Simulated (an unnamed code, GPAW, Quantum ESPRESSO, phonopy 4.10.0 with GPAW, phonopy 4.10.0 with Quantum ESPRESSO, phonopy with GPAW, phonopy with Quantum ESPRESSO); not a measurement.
# ZrS2 (P-3m1): converging finite-displacement phonons

Which setting is enough for the force constants of ZrS2 (P-3m1)?

Main program and level: Quantum ESPRESSO 7.5; DFT LDA, scalar-relativistic, plane waves, JTH PAW pseudopotentials (first level).

### 1. The structure

Symmetry: P-3m1, No. 164, trigonal system. The conventional cell has a = 3.691 Å, b = 3.691 Å, c = 6.041 Å, α = 90.00°, β = 90.00°, γ = 120.00°. Nearest to Zr lie 6 S at 2.57 Å. Nearest to S lie 3 Zr at 2.57 Å. Farther neighbours and most contacts between anions are not listed.

### 2. A first look

A cheap run with smearing and empty bands tells whether the crystal has a gap, which sets the smearing width and the k meshes later on.

This step: DFT LDA, scalar-relativistic, plane waves, PAW; PAW set soft_1 (unnamed code).

Input file input.yaml:

```yaml
crystal:
  lattice:
    - [3.69138255, 0.0, 0.0]
    - [-1.84569127, 3.19683106, 0.0]
    - [0.0, 0.0, 6.04107701]
  atoms:
    - { symbol: Zr, position: [0.0, 0.0, 0.0] }
    - { symbol: S, position: [0.66666667, 0.33333333, 0.76209003] }
    - { symbol: S, position: [0.33333333, 0.66666667, 0.23790997] }
kpoints:
  mp_grid: { grid: [6, 6, 4] }
hamiltonian:
  xc: lda
  pseudopotentials: { kind: paw, paw: { folder: soft_1 }, xc_functional: pbe }
scf:
  occupations: { method: gaussian, width: 0.1 }
output:
  forces: true
  stress: true
  eigenvalues: true
```

Run with:

```bash
dft run input.yaml --threads 4 --pin off --max-ram 9216MiB --backend cpu --events-out ev --progress --plain --runs-dir out
```

Numbers of over 12 decimals in the logs are rounded to 6 here.

The program printed:

```text
Engine: dft, aarch64-unknown-linux-gnu
Pseudopotentials: kind: paw
Pseudopotential: Zr, paw, valence charge 12, recommended cutoff 420 eV (normal), soft_1/Zr.paw
Pseudopotential: S, paw, valence charge 6, recommended cutoff 420 eV (normal), soft_1/S.paw
Functional definition: SPW92
  exchange = slater_x
  correlation = pw_c
Crystal: 3 atoms, lattice volume = 71.289 Å³
Basis set: ecut = 420 eV, 1389 PW (Γ)
Bands: 16, of which v1, the nominal top of the filled ones, is band 12 counted from 1 (11 counted from 0)
Symmetry: 12 space group operations
Space group: P-3m1 (ITA 164), of the structure as read, at distance tolerance 4.1e-5 Å
k-points: 24 of 144
Non-local potential: Zr, projectors of the file, l = 0: 3, l = 1: 2, l = 2: 2, l = 3: 1
Non-local potential: S, projectors of the file, l = 0: 2, l = 1: 2, l = 2: 1
PAW form: soft (Blöchl's): semilocal exchange-correlation on the pseudo side does not see the compensation charge
[...]
E_ewald      = -1268.283280
  E_core_change = 0.676796  (= ΣΔE_core)
  E_smearing   = -0.000000  (= −TS)
  E_closure    = 0.000000  (closes the sum)
  Σ components = -5821.200196   (vs F -5821.200196, Δ=0.00e0)
--- Forces (eV/Å), atoms counted from 1 ---
  atom   1  Zr     0.00000000    -0.00000000     0.00000000
  atom   2  S     -0.00000000     0.00000000     0.30516028
  atom   3  S      0.00000000    -0.00000000    -0.30516028
  max |Σ_I F_I| component: 9.25e-18 eV/Å
--- Stress (GPa, compression-positive) ---
       -5.000353      -0.000000      -0.000000
       -0.000000      -5.000353       0.000000
        0.000000       0.000000      -3.423891
  P = ⅓ Tr σ = -4.4749 GPa (-44.749 kbar)
--- Band table (eV; the first three rows and the last of 24) ---
  k-point 0: bands = [... 8 lower, 3.4262, 6.1335, 6.1335, 6.1628, 7.6878, 7.6878, 8.5150, 11.1780]
  k-point 1: bands = [... 8 lower, 3.4399, 5.3930, 6.0829, 6.0829, 7.6744, 7.6744, 8.7329, 11.3231]
  k-point 2: bands = [... 8 lower, 3.4540, 4.5565, 6.0334, 6.0334, 7.6608, 7.6608, 8.8407, 11.4776]
  k-point 23: bands = [... 8 lower, 3.1246, 4.3274, 4.4628, 4.4628, 8.3854, 9.0362, 9.0362, 11.6687]
[key lines of the parts left out:]
SCF converged after 8 iterations
Free energy (F): -5821.200196 eV
Fermi energy:    6.647694 eV
```

It took 1.3 s on 4 threads of Arm Neoverse V1, shared host; peak memory 0.32 GiB.

Numbers from this step:

- pressure: -4.475 GPa
- gap on the k-mesh: 0.9498 eV
- volume per atom: 23.76 Å³

A gap of 0.95 eV opens on this mesh, so the crystal is taken as an insulator; the start stands at -4.5 GPa.

### 3. Relaxing the cell, Quantum ESPRESSO LDA

A level has its own equilibrium cell, which is sought here; levels that aren't relaxed below take the first one's cell. Plane waves with JTH PAW potentials: the basis doesn't move with the atoms and converges with the cutoff.

This step: DFT LDA, scalar-relativistic, plane waves, JTH PAW pseudopotentials (Quantum ESPRESSO 7.5).

Input file relax.py:

```python
import os
import numpy as np
from ase.io import read, write
from ase.calculators.espresso import Espresso, EspressoProfile
from ase.constraints import FixSymmetry
from ase.optimize import BFGS
from ase.filters import FrechetCellFilter

def calculator(label):
    return Espresso(profile=EspressoProfile(command='mpirun -n 4 pw.x -nk 4', pseudo_dir=os.path.abspath('pseudo')), directory=label,
                    pseudopotentials={'Zr': 'Zr.upf', 'S': 'S.upf'}, kpts=(9, 9, 4),
                    input_data=dict(ecutwfc=54.0, ecutrho=270.0, occupations='smearing', smearing='gaussian', degauss=0.002, conv_thr=1e-10,
                                    mixing_beta=0.7, electron_maxstep=200, tprnfor=True, tstress=True))

atoms = read('POSCAR')
atoms.set_constraint(FixSymmetry(atoms, symprec=1e-3))
atoms.calc = calculator('relax')
opt = BFGS(FrechetCellFilter(atoms), trajectory='relax.traj')
if not opt.run(fmax=0.002, steps=80):
    raise RuntimeError('relaxation not converged')
print('cell', atoms.cell.cellpar().round(4), 'volume per atom', round(atoms.get_volume() / len(atoms), 4))
```

Input file POSCAR:

```
Zr S 
 1.0000000000000000
     3.6913825500000002    0.0000000000000000    0.0000000000000000
    -1.8456912700000001    3.1968310600000001    0.0000000000000000
     0.0000000000000000    0.0000000000000000    6.0410770100000004
 Zr  S  
   1   2
Direct
  0.0000000000000000  0.0000000000000000  0.0000000000000000
  0.6666666700000000  0.3333333300000000  0.7620900300000001
  0.3333333300000000  0.6666666700000000  0.2379099700000000
```

Run with:

```bash
python relax.py
```

The program printed:

```text
[banners, grids, parts of the stress and lines that vanish by symmetry left out]
[clock times left out]
Step          Energy          fmax
BFGS:    0    -5813.109310        0.769092
BFGS:    1    -5813.129458        0.604061
BFGS:    2    -5813.155648        0.287476
BFGS:    3    -5813.158086        0.268550
[...]
BFGS:    9    -5813.194285        0.014520
BFGS:   10    -5813.194325        0.000968
cell [  3.5953   3.5953   5.6517  90.      90.     120.    ] volume per atom 21.0897
```

Relaxation path:

| step | energy less that of the first step (eV) | largest force (eV/Å) | volume (Å³) |
| --- | --- | --- | --- |
| 1 | 0.0000 | 0.3027 | 71.29 |
| 2 | -0.0201 | 0.1526 | 70.60 |
| 3 | -0.0463 | 0.2902 | 68.51 |
| 4 | -0.0488 | 0.2711 | 68.37 |
| 5 | -0.0642 | 0.0200 | 66.51 |
| 6 | -0.0647 | 0.0299 | 66.52 |
| 7 | -0.0731 | 0.1153 | 65.96 |
| 8 | -0.0807 | 0.1415 | 64.52 |
| 9 | -0.0837 | 0.0824 | 63.53 |
| 10 | -0.0850 | 0.0099 | 63.26 |
| 11 | -0.0850 | 0.0004 | 63.27 |

| conventional cell, symmetrised | before | after | change |
| --- | --- | --- | --- |
| a (Å) | 3.691 | 3.595 | -2.6 % |
| b (Å) | 3.691 | 3.595 | -2.6 % |
| c (Å) | 6.041 | 5.652 | -6.4 % |
| volume (Å³/atom) | 23.76 | 21.09 | -11.2 % |

The atoms that moved most (Å, as changes of fractional coordinates times the final cell):

| atom | dx | dy | dz | length |
| --- | --- | --- | --- | --- |
| S3 | 0.000 | 0.000 | 0.106 | 0.106 |
| S2 | 0.000 | 0.000 | -0.106 | 0.106 |

The relaxed structure:

```cif
data_structure
_symmetry_space_group_name_H-M 'P 1'
_symmetry_Int_Tables_number 1
_cell_length_a 3.5953
_cell_length_b 3.5953
_cell_length_c 5.6517
_cell_angle_alpha 90.000
_cell_angle_beta 90.000
_cell_angle_gamma 120.000
_cell_volume 63.27
loop_
_atom_site_label
_atom_site_type_symbol
_atom_site_fract_x
_atom_site_fract_y
_atom_site_fract_z
_atom_site_occupancy
Zr1 Zr 0.00000 0.00000 0.00000 1
S2 S 0.66667 0.33333 0.74325 1
S3 S 0.33333 0.66667 0.25675 1
```

Worked out from the results:

- volume per atom: 21.09 Å³

The cutoff is raised for this step, since the stress converges more slowly than the forces and a low one would shrink the cell.

### 4. Forces on displaced atoms, Quantum ESPRESSO LDA (own cell)

At the zone centre all cells move alike, so single atoms of the unit cell are moved, by 0.02 Å along the few directions that symmetry leaves unlike. A plane-wave run of another program serves as the yardstick of the series.

Input file forces.py:

```python
import os
import numpy as np
from ase.io import read, write
from ase.calculators.espresso import Espresso, EspressoProfile
from glob import glob

def calculator(label):
    return Espresso(profile=EspressoProfile(command='mpirun -n 4 pw.x -nk 4', pseudo_dir=os.path.abspath('pseudo')), directory=label,
                    pseudopotentials={'Zr': 'Zr.upf', 'S': 'S.upf'}, kpts=(9, 9, 4),
                    input_data=dict(ecutwfc=40.0, ecutrho=200.0, occupations='smearing', smearing='gaussian', degauss=0.002, conv_thr=1e-10,
                                    mixing_beta=0.7, electron_maxstep=200, tprnfor=True, tstress=False))

forces = []
for name in sorted(glob('POSCAR-*')):
    atoms = read(name, format='vasp')
    atoms.calc = calculator(name.replace('POSCAR', 'disp'))
    forces.append(atoms.get_forces())
    print(name, 'energy', round(atoms.get_potential_energy(), 6), 'eV  largest force', round(float(abs(forces[-1]).max()), 5), 'eV/A', flush=True)
np.save('forces.npy', np.array(forces))
```

Input file POSCAR:

```
Zr S 
 1.0000000000000000
     3.5953352971577357    0.0000000000000000    0.0000000000000000
    -1.7976676235788676    3.1136517168952293    0.0000000000000000
     0.0000000000000000    0.0000000000000000    5.6517476999999987
 Zr  S  
   1   2
Direct
  0.0000000000000000  0.0000000000000000  0.0000000000000000
  0.6666666666666667  0.3333333333333333  0.7432485000000000
  0.3333333333333334  0.6666666666666666  0.2567515000000000
```

Input file displace.py:

```python
import phonopy
from phonopy.interface.calculator import read_crystal_structure, write_supercells_with_displacements

cell, info = read_crystal_structure('POSCAR', interface_mode='vasp')
ph = phonopy.Phonopy(cell, supercell_matrix=[1, 1, 1], primitive_matrix='P')
ph.generate_displacements(distance=0.02)
write_supercells_with_displacements('vasp', ph.supercell, ph.supercells_with_displacements)
ph.save('phonopy_disp.yaml')
print(len(ph.supercells_with_displacements), 'displaced supercells of', len(ph.supercell), 'atoms')
```

Run with:

```bash
python displace.py
python forces.py
```

The program printed:

```text
POSCAR-001 energy -5813.179308 eV  largest force 0.24934 eV/A
POSCAR-002 energy -5813.179955 eV  largest force 0.16594 eV/A
POSCAR-003 energy -5813.179965 eV  largest force 0.16417 eV/A
```

The largest force components lie between 0.16 and 0.25 eV/Å. The forces are taken at 40 Ry, well under the cutoff of the relaxation, so they carry a larger basis error.

### 5. From forces to phonons, Quantum ESPRESSO LDA (own cell)

Forces over shifts give the constants, symmetry fills in the rest, and the drift of the forces is removed so that the acoustic modes vanish at Γ.

Input file phonons.py:

```python
import numpy as np
import phonopy

ph = phonopy.load('phonopy_disp.yaml', produce_fc=False, is_nac=False)
f = np.load('forces.npy')
ph.forces = f - f.mean(axis=1, keepdims=True)
ph.produce_force_constants()
ph.symmetrize_force_constants()
ph.run_qpoints([[0, 0, 0]])
print('THz', np.round(ph.qpoints.frequencies[0], 3))
ph.set_irreps([0, 0, 0], degeneracy_tolerance=0.05)
ph.show_irreps()
```

Run with:

```bash
python phonons.py
```

The program printed:

```text
THz [-0.    -0.     0.     4.948  4.948  7.659  7.659  9.634  9.792]

-------------------------------
  Irreducible representations
-------------------------------
q-point: [0. 0. 0.]
Point group: -3m
Point group at q-point: -3m

Original rotation matrices:

     1         2         3         4         5         6
 --------  --------  --------  --------  --------  --------
  1  0  0  -1  0  0   0 -1  0   0  1  0  -1  1  0   1 -1  0
  0  1  0   0 -1  0   1 -1  0  -1  1  0  -1  0  0   1  0  0
  0  0  1   0  0 -1   0  0  1   0  0 -1   0  0  1   0  0 -1

     7         8         9        10        11        12
 --------  --------  --------  --------  --------  --------
  0  1  0   0 -1  0   1 -1  0  -1  1  0  -1  0  0   1  0  0
  1  0  0  -1  0  0   0 -1  0   0  1  0  -1  1  0   1 -1  0
  0  0 -1   0  0  1   0  0 -1   0  0  1   0  0 -1   0  0  1

Transformation matrix:

 1.000 -0.000  0.000
 0.000  1.000  0.000
 0.000  0.000  1.000

Rotation matrices after transformation matrix:

     E         i        C3        S6        C3        S6
 --------  --------  --------  --------  --------  --------
  1  0  0  -1  0  0   0 -1  0   0  1  0  -1  1  0   1 -1  0
  0  1  0   0 -1  0   1 -1  0  -1  1  0  -1  0  0   1  0  0
  0  0  1   0  0 -1   0  0  1   0  0 -1   0  0  1   0  0 -1

    C2'       sgd       C2'       sgd       C2'       sgd
 --------  --------  --------  --------  --------  --------
  0  1  0   0 -1  0   1 -1  0  -1  1  0  -1  0  0   1  0  0
  1  0  0  -1  0  0   0 -1  0   0  1  0  -1  1  0   1 -1  0
  0  0 -1   0  0  1   0  0 -1   0  0  1   0  0 -1   0  0  1

Character table:

  1 (  -0.000): Not found. Try adjusting tolerance value in IRREPS.
    ( 3,   0.0) ( 3, 180.0) ( 0,   0.0) ( 0,   0.0) ( 0,   0.0) ( 0,   0.0)
    ( 1, 180.0) ( 1,   0.0) ( 1, 180.0) ( 1,   0.0) ( 1, 180.0) ( 1,   0.0)

  4 (   4.948): Eu
    ( 2,   0.0) ( 2, 180.0) ( 1, 180.0) ( 1,   0.0) ( 1, 180.0) ( 1,   0.0)
    ( 0,   0.0) ( 0,   0.0) ( 0,   0.0) ( 0,   0.0) ( 0,   0.0) ( 0,   0.0)

  6 (   7.659): Eg
    ( 2,   0.0) ( 2,   0.0) ( 1, 180.0) ( 1, 180.0) ( 1, 180.0) ( 1, 180.0)
    ( 0,   0.0) ( 0,   0.0) ( 0,   0.0) ( 0,   0.0) ( 0,   0.0) ( 0,   0.0)

  8 (   9.634): A1g
    ( 1,   0.0) ( 1,   0.0) ( 1,   0.0) ( 1,   0.0) ( 1,   0.0) ( 1,   0.0)
    ( 1,   0.0) ( 1,   0.0) ( 1,   0.0) ( 1,   0.0) ( 1,   0.0) ( 1,   0.0)

  9 (   9.792): A2u
    ( 1,   0.0) ( 1, 180.0) ( 1,   0.0) ( 1, 180.0) ( 1,   0.0) ( 1, 180.0)
    ( 1, 180.0) ( 1,   0.0) ( 1, 180.0) ( 1,   0.0) ( 1, 180.0) ( 1,   0.0)
```

Numbers from this step:

```yaml
highest_optical_zone_centre_mode_no_lo_to_term: 326.6 cm⁻¹
lowest_optical_zone_centre_mode: 165.0 cm⁻¹
```

No LO-TO term; unit eigenvectors of the mass-weighted matrix. The modes at Γ (shares of kinetic energy by element, %):

| mode | frequency (cm⁻¹) | Zr % | S % |
| --- | --- | --- | --- |
| 1 | 0.0 | 59 | 41 |
| 2 | 0.0 | 59 | 41 |
| 3 | 0.0 | 59 | 41 |
| 4 | 165.0 | 41 | 59 |
| 5 | 165.0 | 41 | 59 |
| 6 | 255.5 | 0 | 100 |
| 7 | 255.5 | 0 | 100 |
| 8 | 321.4 | 0 | 100 |
| 9 | 326.6 | 41 | 59 |

Displacements in mode 4 (165.0 cm⁻¹), the largest set to 1:
```
Zr1  0.70  0.00  0.00
S2  -1.00  0.00  0.00
S3  -1.00  0.00  0.00
```

Displacements in mode 9 (326.6 cm⁻¹), the largest set to 1:
```
Zr1  0.00  0.00  0.70
S2   0.00  0.00 -1.00
S3   0.00  0.00 -1.00
```

The lowest optical mode at Γ lies at 165 cm⁻¹.

### 6. Forces on displaced atoms, basis dzp

Each added shell lets the density follow the moving atom better, at a higher cost. Atomic orbitals (dzp) on a grid make a smaller and less complete basis than plane waves.

This step: DFT LDA, scalar-relativistic, numerical atomic orbitals (dzp), GPAW PAW setups (GPAW 26.7.0).

Input file forces.py:

```python
import os
import numpy as np
from ase.io import read, write
from gpaw import GPAW, FermiDirac
from glob import glob
from ase.parallel import parprint, world

def calculator(label):
    return GPAW(mode='lcao', basis='dzp', h=0.14, xc='LDA', kpts={'size': (9, 9, 4), 'gamma': True},
                occupations=FermiDirac(0.01), convergence={'density': 1e-7}, maxiter=200, txt=label + '.txt')

forces = []
for name in sorted(glob('POSCAR-*')):
    atoms = read(name, format='vasp')
    atoms.calc = calculator(name.replace('POSCAR', 'disp'))
    forces.append(atoms.get_forces())
    parprint(name, 'energy', round(atoms.get_potential_energy(), 6), 'eV  largest force', round(float(abs(forces[-1]).max()), 5), 'eV/A', flush=True)
if world.rank == 0:
    np.save('forces.npy', np.array(forces))
```

POSCAR is that of step 4.

displace.py is that of step 4.

Run with:

```bash
python displace.py
mpirun -n 4 gpaw python forces.py
```

The program printed:

```text
POSCAR-001 energy -21.683943 eV  largest force 0.37983 eV/A
```

The run was cut off at its time limit.

The time allotted to this level ran out, so this level gives no phonons.

### 7. Forces on displaced atoms, basis sz(dzp)

Atomic orbitals (sz(dzp)) on a grid make a smaller and less complete basis than plane waves.

This step: DFT LDA, scalar-relativistic, numerical atomic orbitals (sz(dzp)), GPAW PAW setups (GPAW 26.7.0).

Changes to forces.py since step 6:

```diff
@@ -8,3 +8,3 @@
 def calculator(label):
-    return GPAW(mode='lcao', basis='dzp', h=0.14, xc='LDA', kpts={'size': (9, 9, 4), 'gamma': True},
+    return GPAW(mode='lcao', basis='sz(dzp)', h=0.14, xc='LDA', kpts={'size': (9, 9, 4), 'gamma': True},
                 occupations=FermiDirac(0.01), convergence={'density': 1e-7}, maxiter=200, txt=label + '.txt')
```

POSCAR is that of step 6.

displace.py is that of step 6.

The program printed:

```text
POSCAR-001 energy -20.153148 eV  largest force 0.79779 eV/A
POSCAR-002 energy -20.143045 eV  largest force 0.81269 eV/A
POSCAR-003 energy -20.165369 eV  largest force 0.62526 eV/A
```

The largest force components lie between 0.63 and 0.81 eV/Å.

### 8. From forces to phonons, basis sz(dzp)

phonons.py is that of step 5.

Run with:

```bash
python phonons.py
```

The program printed:

```text
THz [ 0.     0.     0.     5.651  5.651  7.254  7.254  9.238 10.113]

-------------------------------
  Irreducible representations
-------------------------------
q-point: [0. 0. 0.]
Point group: -3m
Point group at q-point: -3m

Original rotation matrices:

     1         2         3         4         5         6
 --------  --------  --------  --------  --------  --------
  1  0  0  -1  0  0   0 -1  0   0  1  0  -1  1  0   1 -1  0
  0  1  0   0 -1  0   1 -1  0  -1  1  0  -1  0  0   1  0  0
  0  0  1   0  0 -1   0  0  1   0  0 -1   0  0  1   0  0 -1

     7         8         9        10        11        12
 --------  --------  --------  --------  --------  --------
[...]
Transformation matrix:

 1.000 -0.000  0.000
 0.000  1.000  0.000
 0.000  0.000  1.000

Rotation matrices after transformation matrix:

     E         i        C3        S6        C3        S6
 --------  --------  --------  --------  --------  --------
[...]
C2'       sgd       C2'       sgd       C2'       sgd
 --------  --------  --------  --------  --------  --------
[...]
1  0  0  -1  0  0   0 -1  0   0  1  0  -1  1  0   1 -1  0
  0  0 -1   0  0  1   0  0 -1   0  0  1   0  0 -1   0  0  1

Character table:

  1 (  -0.000): Not found. Try adjusting tolerance value in IRREPS.
    ( 3,   0.0) ( 3, 180.0) ( 0,   0.0) ( 0,   0.0) ( 0,   0.0) ( 0,   0.0)
    ( 1, 180.0) ( 1,   0.0) ( 1, 180.0) ( 1,   0.0) ( 1, 180.0) ( 1,   0.0)

  4 (   5.651): Eu
    ( 2,   0.0) ( 2, 180.0) ( 1, 180.0) ( 1,   0.0) ( 1, 180.0) ( 1,   0.0)
[...]
6 (   7.254): Eg
[...]
8 (   9.238): A1g
[...]
9 (  10.113): A2u
    ( 1,   0.0) ( 1, 180.0) ( 1,   0.0) ( 1, 180.0) ( 1,   0.0) ( 1, 180.0)
    ( 1, 180.0) ( 1,   0.0) ( 1, 180.0) ( 1,   0.0) ( 1, 180.0) ( 1,   0.0)
```

The highest optical mode goes from 327 cm⁻¹ in the first run to 337 cm⁻¹ in the same cell.

### 9. The two compared: Quantum ESPRESSO LDA JTH PAW 40 (own cell) and GPAW LDA sz(dzp)

Modes are matched by rank at each shared wavevector, so modes of unlike symmetry can be paired where their order differs.

Worked out from the results:

```
root-mean-square difference : 17.1 cm⁻¹
largest difference          : 23.47 cm⁻¹
```

Mode numbers are those of the first run; the acoustic modes at Γ are left out. Frequencies side by side, by row:

| q (reciprocal lattice) | mode | Quantum ESPRESSO LDA JTH PAW 40 (own cell) (cm⁻¹) | GPAW LDA sz(dzp) (cm⁻¹) |
| --- | --- | --- | --- |
| 0 0 0 | 4 | 165 | 188.5 |
| 0 0 0 | 5 | 165 | 188.5 |
| 0 0 0 | 6 | 255.5 | 242 |
| 0 0 0 | 7 | 255.5 | 242 |
| 0 0 0 | 8 | 321.4 | 308.1 |
| 0 0 0 | 9 | 326.6 | 337.3 |

The largest difference on the solved modes is 23.5 cm⁻¹, 7.2 % of the first level's highest frequency, between 165 and 188 cm⁻¹ as paired by rank.

### 10. Displaced cells, basis szp(dzp)

Atomic orbitals (szp(dzp)) on a grid make a smaller and less complete basis than plane waves.

This step: DFT LDA, scalar-relativistic, numerical atomic orbitals (szp(dzp)), GPAW PAW setups (GPAW 26.7.0).

Changes to forces.py since step 7:

```diff
@@ -8,3 +8,3 @@
 def calculator(label):
-    return GPAW(mode='lcao', basis='sz(dzp)', h=0.14, xc='LDA', kpts={'size': (9, 9, 4), 'gamma': True},
+    return GPAW(mode='lcao', basis='szp(dzp)', h=0.14, xc='LDA', kpts={'size': (9, 9, 4), 'gamma': True},
                 occupations=FermiDirac(0.01), convergence={'density': 1e-7}, maxiter=200, txt=label + '.txt')
```

POSCAR is that of step 7.

displace.py is that of step 7.

Run with:

```bash
python displace.py
mpirun -n 4 gpaw python forces.py
```

The program printed:

```text
POSCAR-001 energy -21.339084 eV  largest force 0.51721 eV/A
POSCAR-002 energy -21.333576 eV  largest force 0.53761 eV/A
```

The run was cut off at its time limit.

The time allotted to this level ran out, so this level gives no phonons.

[end of part 1 of 2]

[Host names and launcher messages were left out of these logs when they were recorded.]

[Logs are printed without paths, hosts, clocks, repeated set-up lines and the standing remarks that a program may print on its own settings, such as how far it seeks lower states.]

[Hosts, paths, dates, database ids (printed as entryN), source tags and the programs' standing remarks are cut or masked in the printed files.]
